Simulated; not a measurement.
**V_Sr in SrO (Fm-3m), charge +1**

How does the lattice of SrO (Fm-3m) respond to V_Sr at charge +1, and which states lie at the filling edge? The model is a cell of 54 host atoms with 1 Sr taken out.

Program: an electronic-structure code. Level of theory: plane-wave PAW DFT, r2SCAN; relaxation and single points of a defect supercell at fixed charge in a uniform background. Results are calculated unless marked as measured.

**1. Set-up**

The cell holds 53 atoms: 26 Sr and 27 O. Its edges and angles: a = 10.947 Å, b = 10.947 Å, c = 10.947 Å, α = 60.0°, β = 60.0°, γ = 60.0°. It derives from SrO (space group Fm-3m). Nearest the centre at fractional (0.500, 0.500, 0.500): O29 at 2.58 Å, O45 at 2.58 Å, O35 at 2.58 Å, O51 at 2.58 Å, O47 at 2.58 Å, O33 at 2.58 Å, Sr9 at 3.65 Å, Sr11 at 3.65 Å. The cell carries charge +1.

Screening for the image-charge correction: ε∞ = 3.86, ε0 = 21.43, computed on the host (DFPT, PBEsol, on the r2SCAN cell), and a cell off the functional's own equilibrium shifts the ionic part.

The cell's shortest repeat is 10.9 Å.

Spin is on, and the cell's moment is fixed at 3 μB.

**2. Geometry, r2SCAN**

Each atom starts 0.05 Å or so off its site in a random direction: a symmetric start keeps its symmetry, and would miss off-centre moves and Jahn–Teller distortions. Forces are taken at one point at (¼, ¼, ¼). The cell holds 1 electron fewer than the neutral one, with a uniform background that keeps it neutral on the whole. The moment is locked at 3 μB to get this spin state; other moments, where tried, are runs of their own.

qp1_M3.relax/input.yaml

```yaml
crystal:
  lattice:
    - [0.0, 7.74040792, 7.74040792]
    - [7.74040792, 0.0, 7.74040792]
    - [7.74040792, 7.74040792, 0.0]
  atoms:
    - { symbol: Sr, position: [0.16666667, 0.16666667, 0.16666667] }
    - { symbol: O, position: [0.0, 0.0, 0.0] }
    - { symbol: Sr, position: [0.16666667, 0.16666667, 0.5] }
    - { symbol: O, position: [0.0, 0.0, 0.33333333] }
    - { symbol: Sr, position: [0.16666667, 0.16666667, 0.83333333] }
    - { symbol: O, position: [0.0, 0.0, 0.66666667] }
    - { symbol: Sr, position: [0.16666667, 0.5, 0.16666667] }
    - { symbol: O, position: [0.0, 0.33333333, 0.0] }
    - { symbol: Sr, position: [0.16666667, 0.5, 0.5] }
    - { symbol: O, position: [0.0, 0.33333333, 0.33333333] }
    - { symbol: Sr, position: [0.16666667, 0.5, 0.83333333] }
    - { symbol: O, position: [0.0, 0.33333333, 0.66666667] }
    - { symbol: Sr, position: [0.16666667, 0.83333333, 0.16666667] }
    - { symbol: O, position: [0.0, 0.66666667, 0.0] }
    - { symbol: Sr, position: [0.16666667, 0.83333333, 0.5] }
    - { symbol: O, position: [0.0, 0.66666667, 0.33333333] }
    - { symbol: Sr, position: [0.16666667, 0.83333333, 0.83333333] }
    - { symbol: O, position: [0.0, 0.66666667, 0.66666667] }
    - { symbol: Sr, position: [0.5, 0.16666667, 0.16666667] }
    - { symbol: O, position: [0.33333333, 0.0, 0.0] }
    - { symbol: Sr, position: [0.5, 0.16666667, 0.5] }
    - { symbol: O, position: [0.33333333, 0.0, 0.33333333] }
    - { symbol: Sr, position: [0.5, 0.16666667, 0.83333333] }
    - { symbol: O, position: [0.33333333, 0.0, 0.66666667] }
    - { symbol: Sr, position: [0.5, 0.5, 0.16666667] }
    - { symbol: O, position: [0.33333333, 0.33333333, 0.0] }
    - { symbol: O, position: [0.33333333, 0.33333333, 0.33333333] }
    - { symbol: Sr, position: [0.5, 0.5, 0.83333333] }
    - { symbol: O, position: [0.33333333, 0.33333333, 0.66666667] }
    - { symbol: Sr, position: [0.5, 0.83333333, 0.16666667] }
    - { symbol: O, position: [0.33333333, 0.66666667, 0.0] }
    - { symbol: Sr, position: [0.5, 0.83333333, 0.5] }
    - { symbol: O, position: [0.33333333, 0.66666667, 0.33333333] }
    - { symbol: Sr, position: [0.5, 0.83333333, 0.83333333] }
    - { symbol: O, position: [0.33333333, 0.66666667, 0.66666667] }
    - { symbol: Sr, position: [0.83333333, 0.16666667, 0.16666667] }
    - { symbol: O, position: [0.66666667, 0.0, 0.0] }
    - { symbol: Sr, position: [0.83333333, 0.16666667, 0.5] }
    - { symbol: O, position: [0.66666667, 0.0, 0.33333333] }
    - { symbol: Sr, position: [0.83333333, 0.16666667, 0.83333333] }
    - { symbol: O, position: [0.66666667, 0.0, 0.66666667] }
    - { symbol: Sr, position: [0.83333333, 0.5, 0.16666667] }
    - { symbol: O, position: [0.66666667, 0.33333333, 0.0] }
    - { symbol: Sr, position: [0.83333333, 0.5, 0.5] }
    - { symbol: O, position: [0.66666667, 0.33333333, 0.33333333] }
    - { symbol: Sr, position: [0.83333333, 0.5, 0.83333333] }
    - { symbol: O, position: [0.66666667, 0.33333333, 0.66666667] }
    - { symbol: Sr, position: [0.83333333, 0.83333333, 0.16666667] }
    - { symbol: O, position: [0.66666667, 0.66666667, 0.0] }
    - { symbol: Sr, position: [0.83333333, 0.83333333, 0.5] }
    - { symbol: O, position: [0.66666667, 0.66666667, 0.33333333] }
    - { symbol: Sr, position: [0.83333333, 0.83333333, 0.83333333] }
    - { symbol: O, position: [0.66666667, 0.66666667, 0.66666667] }
  host:
    repeats: [3, 3, 3]
    atoms:
      - { symbol: Sr, position: [0.5, 0.5, 0.5] }
      - { symbol: O, position: [0.0, 0.0, 0.0] }
total_charge: 1
basis:
  ecutwfc: 500
  xc_grid: 2
hamiltonian:
  xc: r2scan
  pseudopotentials: { kind: paw, paw: { folder: soft_1 } }
kpoints:
  mp_grid: { grid: [1, 1, 1], shift: [0.25, 0.25, 0.25] }
magnetization:
  spin_polarized: true
  initial_magnetization: 3
  spin_locking: { lock_magnetization: hard }
scf:
  occupations: { method: fixed }
  max_iter: 80
output:
  forces: true
  charged_corrections:
    epsilon: 3.86
    static_epsilon: 21.43
    defect_position: [0.5, 0.5, 0.5]
relax:
  f_tol: 0.02
  max_steps: 80
  random_displacement: { amplitude: 0.05, seed: 8225 }
checkpoint:
  write: "../qp1_M3.relax.run"
  compress: false
  write_wavefunctions: true
  write_every: 100000
```

The run is started by

```
> dft run input.yaml --threads 4 --pin off --max-ram 15073MiB --backend cpu --events-out ev --progress --plain --runs-dir out
```

Numbers of over 12 decimals in the logs are rounded to 6 here.

What it wrote:

```text
[... repeated set-up lines and file paths are left out, and long positions are rounded to six places ...]
Warning: This run holds its total moment fixed (magnetization.spin_locking.lock_magnetization: hard) and mixes its density by anderson or broyden (scf.mixing.algorithm, typed or taken by auto). [...]
Engine: dft, aarch64-unknown-linux-gnu
Pseudopotentials: kind: paw
Pseudopotential: Sr, paw, valence charge 10, recommended cutoff 500 eV (meta_gga), soft_1/Sr.paw
Pseudopotential: O, paw, valence charge 6, recommended cutoff 500 eV (meta_gga), soft_1/O.paw
Functional definition: r2SCAN
  parameter k0 = 0.174
  parameter k1 = 0.065
  parameter a1 = 4.9479
  exchange = r2scan_x(k0 = k0, k1 = k1, a1 = a1)
  correlation = r2scan_c
Crystal: 53 atoms, lattice volume = 927.516 Å³
Basis set: ecut = 500 eV, 23505 PW (Γ), exchange–correlation on 160×160×160 points (8 copies of the dense FFT grid, shifted against one another)
Bands: 265, of which v1, the nominal top of the filled ones, is band 211 counted from 1 (210 counted from 0)
Symmetry: 1 space group operations
k-points: 1
Non-local potential: Sr, projectors of the file, l = 0: 3, l = 1: 2, l = 2: 2
Non-local potential: O, projectors of the file, l = 0: 2, l = 1: 2, l = 2: 1
PAW form: soft (Blöchl's): semilocal exchange-correlation on the pseudo side does not see the compensation charge
PAW frozen core: Sr, regenerated for the run's functional (the file was generated under x = pbe(κ = 0.804, μ = 0.219515), c = pbe(β = 0.066725))
PAW frozen core: O, regenerated for the run's functional (the file was generated under x = pbe(κ = 0.804, μ = 0.219515), c = pbe(β = 0.066725))
PAW one-centre angular grid: Sr, 302 points (default); XC on 160 Gauss nodes
PAW one-centre angular grid: O, 302 points (default); XC on 160 Gauss nodes
Initial density: superposition of atomic densities (chi_scale 0.1, normalization cell, long waves kept (reshape's long-wave potential 0.25 eV rms))
Starting moments: Σ|m| = 3 μB on 53 of 53 sites
Initial wavefunctions: pseudopotential atomic-orbital guess
Functional: x = r2scan, c = r2scan; τ floored in thin density (d = 2e-4 eV/Å³)
SCF iter   1: F=—  HF=-107878.224110 eV  |F-HF|=—  |Δ(HF+E_count)|=         —  Δρ=4.76e-2 (↑3.49e-2 ↓4.76e-2)  dr2=6.27e1  dr2_τ=6.53e-1  dr2_m=1.39e0  M=3.000 μB ∫|m|=3.268 μB  β_m=1.20  ethr=3.10e-3  ⟨swp⟩=17.0  Hψ=3641  notcnv=0  defer=101
preconditioner: auto → Resta (q_TF=auto, 2.392 Å⁻¹)  ε∞=3.1  [insulator: Δε(μ)=0.053 eV  Ē_g=15.988 eV  n_scr=180 (ndim 8)  ℏωp=23.4 eV  f_vac=0.002  ε∞_Penn≈3.1]
spin=Collinear: Resta preconditioning applied to the charge; magnetization (m = ρ↑ − ρ↓) channel mixes plain (no charge-response kernel on spin).
SCF iter   2: F=—  HF=-107872.512718 eV  |F-HF|=—  |Δ(HF+E_count)|=    5.71e0  Δρ=2.12e-2 (↑1.73e-2 ↓2.12e-2)  dr2=1.53e1  dr2_τ=2.48e-1  dr2_m=3.78e-1  M=3.000 μB ∫|m|=3.638 μB  β_m=1.20  ethr=3.10e-3  ⟨swp⟩=4.0  Hψ=992  notcnv=0  defer=103  κ⁻¹=1.0e0(r=1)
SCF iter   3: F=—  HF=-107872.286155 eV  |F-HF|=—  |Δ(HF+E_count)|=   2.27e-1  Δρ=1.69e-2 (↑1.19e-2 ↓1.69e-2)  dr2=9.05e0  dr2_τ=7.65e-2  dr2_m=3.01e-1  M=3.000 μB ∫|m|=3.626 μB  β_m=1.20  ethr=3.10e-3  ⟨swp⟩=2.5  Hψ=772  notcnv=0  defer=105  κ⁻¹=1.0e-1(r=2)
SCF iter   4: F=—  HF=-107872.842389 eV  |F-HF|=—  |Δ(HF+E_count)|=   5.56e-1  Δρ=2.00e-2 (↑9.19e-3 ↓2.00e-2)  dr2=8.59e0  dr2_τ=1.10e-1  dr2_m=7.09e-1  M=3.000 μB ∫|m|=3.623 μB  β_m=1.20  ethr=2.15e-3  ⟨swp⟩=3.0  Hψ=768  notcnv=0  defer=103  κ⁻¹=6.5e-2(r=3)
SCF iter   5: F=—  HF=-107872.882979 eV  |F-HF|=—  |Δ(HF+E_count)|=   4.06e-2  Δρ=1.54e-2 (↑7.94e-3 ↓1.54e-2)  dr2=5.43e0  dr2_τ=6.47e-2  dr2_m=4.06e-1  M=3.000 μB ∫|m|=3.570 μB  β_m=1.20  ethr=2.04e-3  ⟨swp⟩=2.0  Hψ=648  notcnv=0  defer=103  κ⁻¹=2.5e-2(r=4)
SCF iter   6: F=—  HF=-107873.189887 eV  |F-HF|=—  |Δ(HF+E_count)|=   3.07e-1  Δρ=1.27e-2 (↑4.96e-3 ↓1.27e-2)  dr2=3.30e0  dr2_τ=3.93e-2  dr2_m=2.78e-1  M=3.000 μB ∫|m|=3.557 μB  β_m=1.20  ethr=1.29e-3  ⟨swp⟩=3.5  Hψ=730  notcnv=0  defer=103  κ⁻¹=1.1e-2(r=5)
SCF iter   7: F=—  HF=-107873.439973 eV  |F-HF|=—  |Δ(HF+E_count)|=   2.50e-1  Δρ=2.14e-2 (↑3.40e-3 ↓2.14e-2)  dr2=6.75e0  dr2_τ=1.14e-1  dr2_m=9.47e-1  M=3.000 μB ∫|m|=3.651 μB  β_m=1.20  ethr=7.83e-4  ⟨swp⟩=4.0  Hψ=900  notcnv=0  defer=103  κ⁻¹=4.3e-3(r=6)
SCF iter   8: F=—  HF=-107873.330301 eV  |F-HF|=—  |Δ(HF+E_count)|=   1.10e-1  Δρ=1.56e-2 (↑2.86e-3 ↓1.56e-2)  dr2=3.61e0  dr2_τ=5.53e-2  dr2_m=4.90e-1  M=3.000 μB ∫|m|=3.579 μB  β_m=1.20  ethr=7.83e-4  ⟨swp⟩=1.5  Hψ=568  notcnv=0  defer=104  κ⁻¹=3.3e-3(r=7)
SCF iter   9: F=—  HF=-107873.308306 eV  |F-HF|=—  |Δ(HF+E_count)|=   2.20e-2  Δρ=1.17e-2 (↑2.27e-3 ↓1.17e-2)  dr2=1.82e0  dr2_τ=3.45e-2  dr2_m=2.95e-1  M=3.000 μB ∫|m|=3.549 μB  β_m=1.20  ethr=7.83e-4  ⟨swp⟩=3.0  Hψ=627  notcnv=0  defer=104  κ⁻¹=3.2e-3(r=8)
SCF iter  10: F=—  HF=-107873.339999 eV  |F-HF|=—  |Δ(HF+E_count)|=   3.17e-2  Δρ=1.04e-2 (↑1.89e-3 ↓1.04e-2)  dr2=1.61e0  dr2_τ=2.32e-2  dr2_m=2.13e-1  M=3.000 μB ∫|m|=3.543 μB  β_m=1.20  ethr=4.31e-4  ⟨swp⟩=2.0  Hψ=570  notcnv=0  defer=104  κ⁻¹=1.9e-3(r=8)
SCF iter  11: F=—  HF=-107873.310066 eV  |F-HF|=—  |Δ(HF+E_count)|=   2.99e-2  Δρ=6.21e-3 (↑1.63e-3 ↓6.21e-3)  dr2=5.99e-1  dr2_τ=8.06e-3  dr2_m=7.24e-2  M=3.000 μB ∫|m|=3.532 μB  β_m=1.20  ethr=3.82e-4  ⟨swp⟩=2.0  Hψ=553  notcnv=0  defer=104  κ⁻¹=9.8e-4(r=8)
SCF iter  12: F=—  HF=-107873.308260 eV  |F-HF|=—  |Δ(HF+E_count)|=   1.81e-3  Δρ=4.57e-3 (↑1.48e-3 ↓4.57e-3)  dr2=3.35e-1  dr2_τ=4.61e-3  dr2_m=3.81e-2  M=3.000 μB ∫|m|=3.525 μB  β_m=1.20  ethr=1.42e-4  ⟨swp⟩=4.0  Hψ=594  notcnv=0  defer=104  κ⁻¹=9.7e-4(r=8)
SCF iter  13: F=—  HF=-107873.319131 eV  |F-HF|=—  |Δ(HF+E_count)|=   1.09e-2  Δρ=8.03e-3 (↑1.27e-3 ↓8.03e-3)  dr2=9.03e-1  dr2_τ=1.39e-2  dr2_m=1.38e-1  M=3.000 μB ∫|m|=3.538 μB  β_m=1.20  ethr=7.96e-5  ⟨swp⟩=3.5  Hψ=629  notcnv=0  defer=104  κ⁻¹=1.3e-3(r=8)
SCF iter  14: F=—  HF=-107873.319014 eV  |F-HF|=—  |Δ(HF+E_count)|=   1.17e-4  Δρ=3.46e-3 (↑8.73e-4 ↓3.46e-3)  dr2=1.71e-1  dr2_τ=2.65e-3  dr2_m=2.39e-2  M=3.000 μB ∫|m|=3.518 μB  β_m=1.20  ethr=7.96e-5  ⟨swp⟩=3.0  Hψ=678  notcnv=0  defer=105  κ⁻¹=1.0e-3(r=8)
SCF iter  15: F=—  HF=-107873.321641 eV  |F-HF|=—  |Δ(HF+E_count)|=   2.63e-3  Δρ=4.42e-3 (↑7.76e-4 ↓4.42e-3)  dr2=2.82e-1  dr2_τ=4.16e-3  dr2_m=4.05e-2  M=3.000 μB ∫|m|=3.522 μB  β_m=1.20  ethr=4.05e-5  ⟨swp⟩=2.0  Hψ=583  notcnv=0  defer=105  κ⁻¹=1.6e-3(r=8)
[...]
SCF iter  16: F=—  HF=-107874.317556 eV  |F-HF|=—  |Δ(HF+E_count)|=   8.18e-8  Δρ=5.10e-6 (↑2.84e-6 ↓5.10e-6)  dr2=2.67e-7  dr2_τ=1.68e-9  dr2_m=1.49e-8  M=3.000 μB ∫|m|=3.618 μB  β_m=1.20  ethr=8.63e-11  ⟨swp⟩=2.0  Hψ=694  notcnv=0  defer=96  κ⁻¹=4.0e-4(r=8)
SCF iter  17: F=—  HF=-107874.317556 eV  |F-HF|=—  |Δ(HF+E_count)|=   5.75e-8  Δρ=4.52e-6 (↑2.53e-6 ↓4.52e-6)  dr2=2.08e-7  dr2_τ=1.66e-9  dr2_m=1.28e-8  M=3.000 μB ∫|m|=3.618 μB  β_m=1.20  ethr=6.34e-11  ⟨swp⟩=2.0  Hψ=694  notcnv=0  defer=96  κ⁻¹=8.4e-4(r=8)
SCF iter  18: F=—  HF=-107874.317556 eV  |F-HF|=—  |Δ(HF+E_count)|=   9.20e-8  Δρ=3.32e-6 (↑2.07e-6 ↓3.32e-6)  dr2=1.24e-7  dr2_τ=1.27e-9  dr2_m=5.66e-9  M=3.000 μB ∫|m|=3.618 μB  β_m=1.20  ethr=4.95e-11  ⟨swp⟩=3.0  Hψ=849  notcnv=0  defer=96  κ⁻¹=5.1e-4(r=8)
SCF iter  19: F=—  HF=-107874.317556 eV  |F-HF|=—  |Δ(HF+E_count)|=   4.53e-8  Δρ=2.94e-6 (↑1.61e-6 ↓2.94e-6)  dr2=1.09e-7  dr2_τ=1.70e-9  dr2_m=9.02e-9  M=3.000 μB ∫|m|=3.618 μB  β_m=1.20  ethr=2.38e-11  ⟨swp⟩=4.0  Hψ=1538  notcnv=0  κ⁻¹=6.2e-4(r=8)
SCF iter  20: F=—  HF=-107874.317556 eV  |F-HF|=—  |Δ(HF+E_count)|=   3.10e-8  Δρ=1.67e-6 (↑9.28e-7 ↓1.67e-6)  dr2=3.78e-8  dr2_τ=7.09e-10  dr2_m=3.23e-9  M=3.000 μB ∫|m|=3.618 μB  β_m=1.20  ethr=2.38e-11  ⟨swp⟩=4.0  Hψ=1538  notcnv=0  κ⁻¹=2.7e-3(r=8)
SCF iter  21: F=-107874.317556 eV  HF=-107874.317556 eV  |F-HF|=1.69e-9  |Δ(HF+E_count)|=   9.23e-9  Δρ=7.92e-7 (↑4.79e-7 ↓7.92e-7)  dr2=9.93e-9  dr2_τ=1.99e-10  dr2_m=7.68e-10  M=3.000 μB ∫|m|=3.618 μB  ethr=8.97e-12  ⟨swp⟩=4.0  Hψ=1492  notcnv=0
SCF 4 converged in 21 iterations: F = -107874.317556 eV  dr2 = 9.93e-9
relax step   4: F+E_penalty+E_count = -107874.31755635 eV  Δ(F+E_penalty+E_count) = -4.060e-3 eV  max|allowed force component| = 7.720e-3 eV/Å  Δτ_max = 0.0116 Å  (21 SCF iters, accepted)
NSCF: frozen V_eff on 1 k-points
the band table was solved once a step of the walk had ended and its energy, with any forces and stress, was formed, with the checks that follow a solve (2812 applications of the Hamiltonian). They found nothing against the state; [...]
iter 1 solved again at ethr=2.34e-12 eV; its pass at ethr=3.10e-3 eV (dr2=9.87e-9 eV) is discarded
SCF iter   1: F=—  HF=-107874.317556 eV  |F-HF|=—  |Δ(HF+E_count)|=         —  Δρ=7.92e-7 (↑4.80e-7 ↓7.92e-7)  dr2=9.96e-9  dr2_τ=1.99e-10  dr2_m=7.68e-10  M=3.000 μB ∫|m|=3.618 μB  β_m=1.20  ethr=2.34e-12  ⟨swp⟩=2.0  Hψ=1850  notcnv=0
SCF iter   2: F=-107874.317556 eV  HF=-107874.317556 eV  |F-HF|=1.34e-9  |Δ(HF+E_count)|=  8.73e-10  Δρ=5.20e-7 (↑3.79e-7 ↓5.20e-7)  dr2=3.49e-9  dr2_τ=1.25e-10  dr2_m=3.97e-10  M=3.000 μB ∫|m|=3.618 μB  ethr=2.34e-12  ⟨swp⟩=2.5  Hψ=960  notcnv=0
SCF 5 converged in 2 iterations: F = -107874.317556 eV  dr2 = 3.49e-9
NSCF: frozen V_eff on 1 k-points
the band table was solved once a step of the walk had ended and its energy, with any forces and stress, was formed, with the checks that follow a solve (1881 applications of the Hamiltonian). They found nothing against the state; [...]
SCF converged after 2 iterations
Stability not checked: this state was not tested for a lower state beside it, because the mixer in use, unlike msr1, does not test its closes by its own steps (another_mixer; see scf.mixing.algorithm and scf.lower_state_search)
Magnetization: 3.0000 μB (212.0000 up, 209.0000 down)
Absolute magnetization: 3.6135 μB (∫|ρ↑−ρ↓|, with the PAW one-centre terms)
Spin contamination: 0.0191 ħ² per cell (⟨S²⟩ above its minimum at these occupations)
Per-site moments (μB) at R_I (Å): [(-0.00128479, 1.062130), (0.243076, 1.055631), (-0.00117959, 1.061833), [... 50 left out ...]
Free energy (F): -107874.317556 eV
Harris-Foulkes:  -107874.317556 eV  (|F-HF|=1.34e-9)
Internal energy: -107874.317556 eV  (E = F + TS)
E sigma→0 (E₀):  -107874.317556 eV
Fermi energy:    6.971735 (↑ 6.903938, ↓ 6.971735) eV
--- Per-component energies (eV) ---
  E_band       = -2043.283072
  E_kinetic    = 10690.074151
  E_local      = -24512.579179  (includes V_loc(G=0)·N_el)
  E_nonlocal   = 7441.785974
  E_hartree    = 6751.061241
  E_xc         = -6245.437333
  E_vxc        = -7252.998680  (∫ρ·V_xc dr)
  E_paw        = -74945.342550  (= ΣΔE_a)
  E_vpaw       = -2330.020167  (= ΣTr[D̂ρ^β])
  E_aug_tail   = 0.007273  (compensation charges beyond the density's cutoff)
  E_vtau       = 418.325210  (kinetic-family band-sum trace: ∫τ·v_τ [+ j·A + Jᵃ·Aᵃ] dr)
  E_ewald      = -27049.227782
  E_core_change = -4.659352  (= ΣΔE_core)
  E_smearing   = -0.000000  (= −TS)
  E_closure    = 0.000000  (closes the sum)
  E_deformation_potential = 17.999745  (in the stress; not in F)
  Σ components = -107874.317556   (vs F -107874.317556, Δ=0.00e0)
--- Forces (eV/Å), atoms counted from 1 ---
  atom   1  Sr    -0.00012395    -0.00312234    -0.00276210
  atom   2  O     -0.00308757    -0.00288929    -0.00605793
  [... 6 atoms left out ...]
  atom   9  Sr    -0.00002294     0.00080113     0.00098379
  [... 1 atom left out ...]
  atom  11  Sr    -0.00675030    -0.00191335    -0.00146509
  [... 3 atoms left out ...]
  atom  15  Sr    -0.00546503    -0.00234169    -0.00020756
  [... 5 atoms left out ...]
  atom  21  Sr     0.00029384     0.00301791     0.00072073
  [... 7 atoms left out ...]
  atom  29  O      0.00199028     0.00291599     0.00104876
  [... 3 atoms left out ...]
  atom  33  O      0.00217843    -0.00414621     0.00112389
  [... 1 atom left out ...]
  atom  35  O      0.00067185    -0.00154457     0.00136657
  [... 9 atoms left out ...]
  atom  45  O     -0.00084760     0.00152315    -0.00020644
  [... 1 atom left out ...]
  atom  47  O     -0.00116178     0.00165957    -0.00084057
  [... 3 atoms left out ...]
  atom  51  O     -0.00106363    -0.00228955     0.00183351
  [... 2 atoms left out ...]
  max |Σ_I F_I| component: 9.66e-3 eV/Å
--- Charged-cell corrections in eV (Makov–Payne, q = +1.000 e, ε = 21.430) ---
  F (periodic)     = -107874.317556  (uncorrected; the corrections below are reported, never added to it)
  E_corr1          = +0.099502  (monopole, q²α_M/2εL)
  F Makov-Payne    = -107874.218054  (F + E_corr1; no measured alignment; for a localised charge, not one spread in a band: unchecked)
  no potential alignment in this run, which stands beside a crystal: run the host's input off dft write-host-input, and read the two finished runs by dft place-levels (neither reads a slab, a wire or a sheet, whose cell leaves a vacuum)
--- Band table (eV) ---
  k-point 0 ↑: bands = ["-26.2523", "-26.2032", "-26.1830", "-26.1807", [... 257 left out ...] "15.1067", "15.1962", "15.2047", "15.2619"]
  k-point 0 ↓: bands = ["-26.2549", "-26.2065", "-26.1869", "-26.1846", [... 257 left out ...] "15.1362", "15.2230", "15.2280", "15.2723"]
--- Relaxed structure (4 steps of the walk, 4 accepted, 0 SCFs on fresh bases) ---
  F+E_penalty+E_count = -107874.31755635 eV   max|allowed force component| = 7.720e-3 eV/Å
  atoms:
    - { symbol: Sr, position: [0.165903, 0.166719, 0.166582] }
    - { symbol: O, position: [-0.000329, 0.000275, 0.000289] }
    [... 6 atoms left out ...]
    - { symbol: Sr, position: [0.170277, 0.500423, 0.500297] }
    [... 1 atom left out ...]
    - { symbol: Sr, position: [0.169924, 0.500233, 0.830003] }
    [... 3 atoms left out ...]
    - { symbol: Sr, position: [0.170556, 0.828878, 0.500432] }
    [... 5 atoms left out ...]
    - { symbol: Sr, position: [0.499556, 0.170576, 0.500244] }
    [... 7 atoms left out ...]
    - { symbol: O, position: [0.319065, 0.320017, 0.680753] }
    [... 3 atoms left out ...]
    - { symbol: O, position: [0.319330, 0.680422, 0.319960] }
    [... 1 atom left out ...]
    - { symbol: O, position: [0.319032, 0.680247, 0.680917] }
    [... 9 atoms left out ...]
    - { symbol: O, position: [0.680056, 0.320037, 0.319707] }
    [... 1 atom left out ...]
    - { symbol: O, position: [0.679808, 0.319830, 0.680652] }
    [... 3 atoms left out ...]
    - { symbol: O, position: [0.680082, 0.680282, 0.319796] }
    [... 2 atoms left out ...]
```

The job ended after 7.3 min (4 threads of Arm Neoverse V1, shared host; peak memory 3.7 GiB).

Step by step:

```
step  energy less that of the first step (eV)  largest force component (eV/Å)
   1                                   0.0000                          1.0465
   2                                  -0.8204                          0.4831
   3                                  -0.9854                          0.0718
   4                                  -0.9895                          0.0077
```

The atoms that moved most (Å, from the sites as typed, ahead of the random displacement, the mean shift of all atoms taken out):

```
atom      dx      dy      dz  length
 O35   0.212   0.001  -0.003   0.212
 O45  -0.212  -0.001   0.003   0.212
 O51  -0.003   0.000   0.212   0.212
 O29   0.003   0.000  -0.211   0.211
 O47   0.000   0.211   0.000   0.211
 O33   0.000  -0.211   0.000   0.211
Sr15  -0.035   0.035  -0.002   0.049
Sr38   0.035  -0.034   0.001   0.049
```

The largest force component ends at 0.0077 eV/Å, within the tolerance of 0.02 eV/Å. The energy fell by 0.99 eV, counted from the randomly displaced start.

The atoms nearest to the centre after the run:

```
atom  distance (Å)
 O45         2.789
 O51         2.789
 O47         2.790
 O33         2.792
 O29         2.794
 O35         2.796
Sr38         3.597
Sr44         3.599
Sr30         3.600
Sr25         3.600
Sr28         3.603
Sr15         3.603
Sr23         3.603
Sr42         3.604
 Sr9         3.605
Sr32         3.606
```

(Continued in part 2 of 2.)

[Logs are printed without paths, hosts, clocks, repeated set-up lines and the standing remarks that a program may print on its own settings, such as how far it seeks lower states.]

[Hosts, paths, dates, database ids (printed as entryN), source tags and the programs' standing remarks are cut or masked in the printed files.]

[A defect's name tells the site on which it was built; relaxed atoms can leave that site.]

[For some hosts the program warned that the k-mesh of the response run may be too coarse for force constants and the static dielectric constant; such warnings are not shown here.]
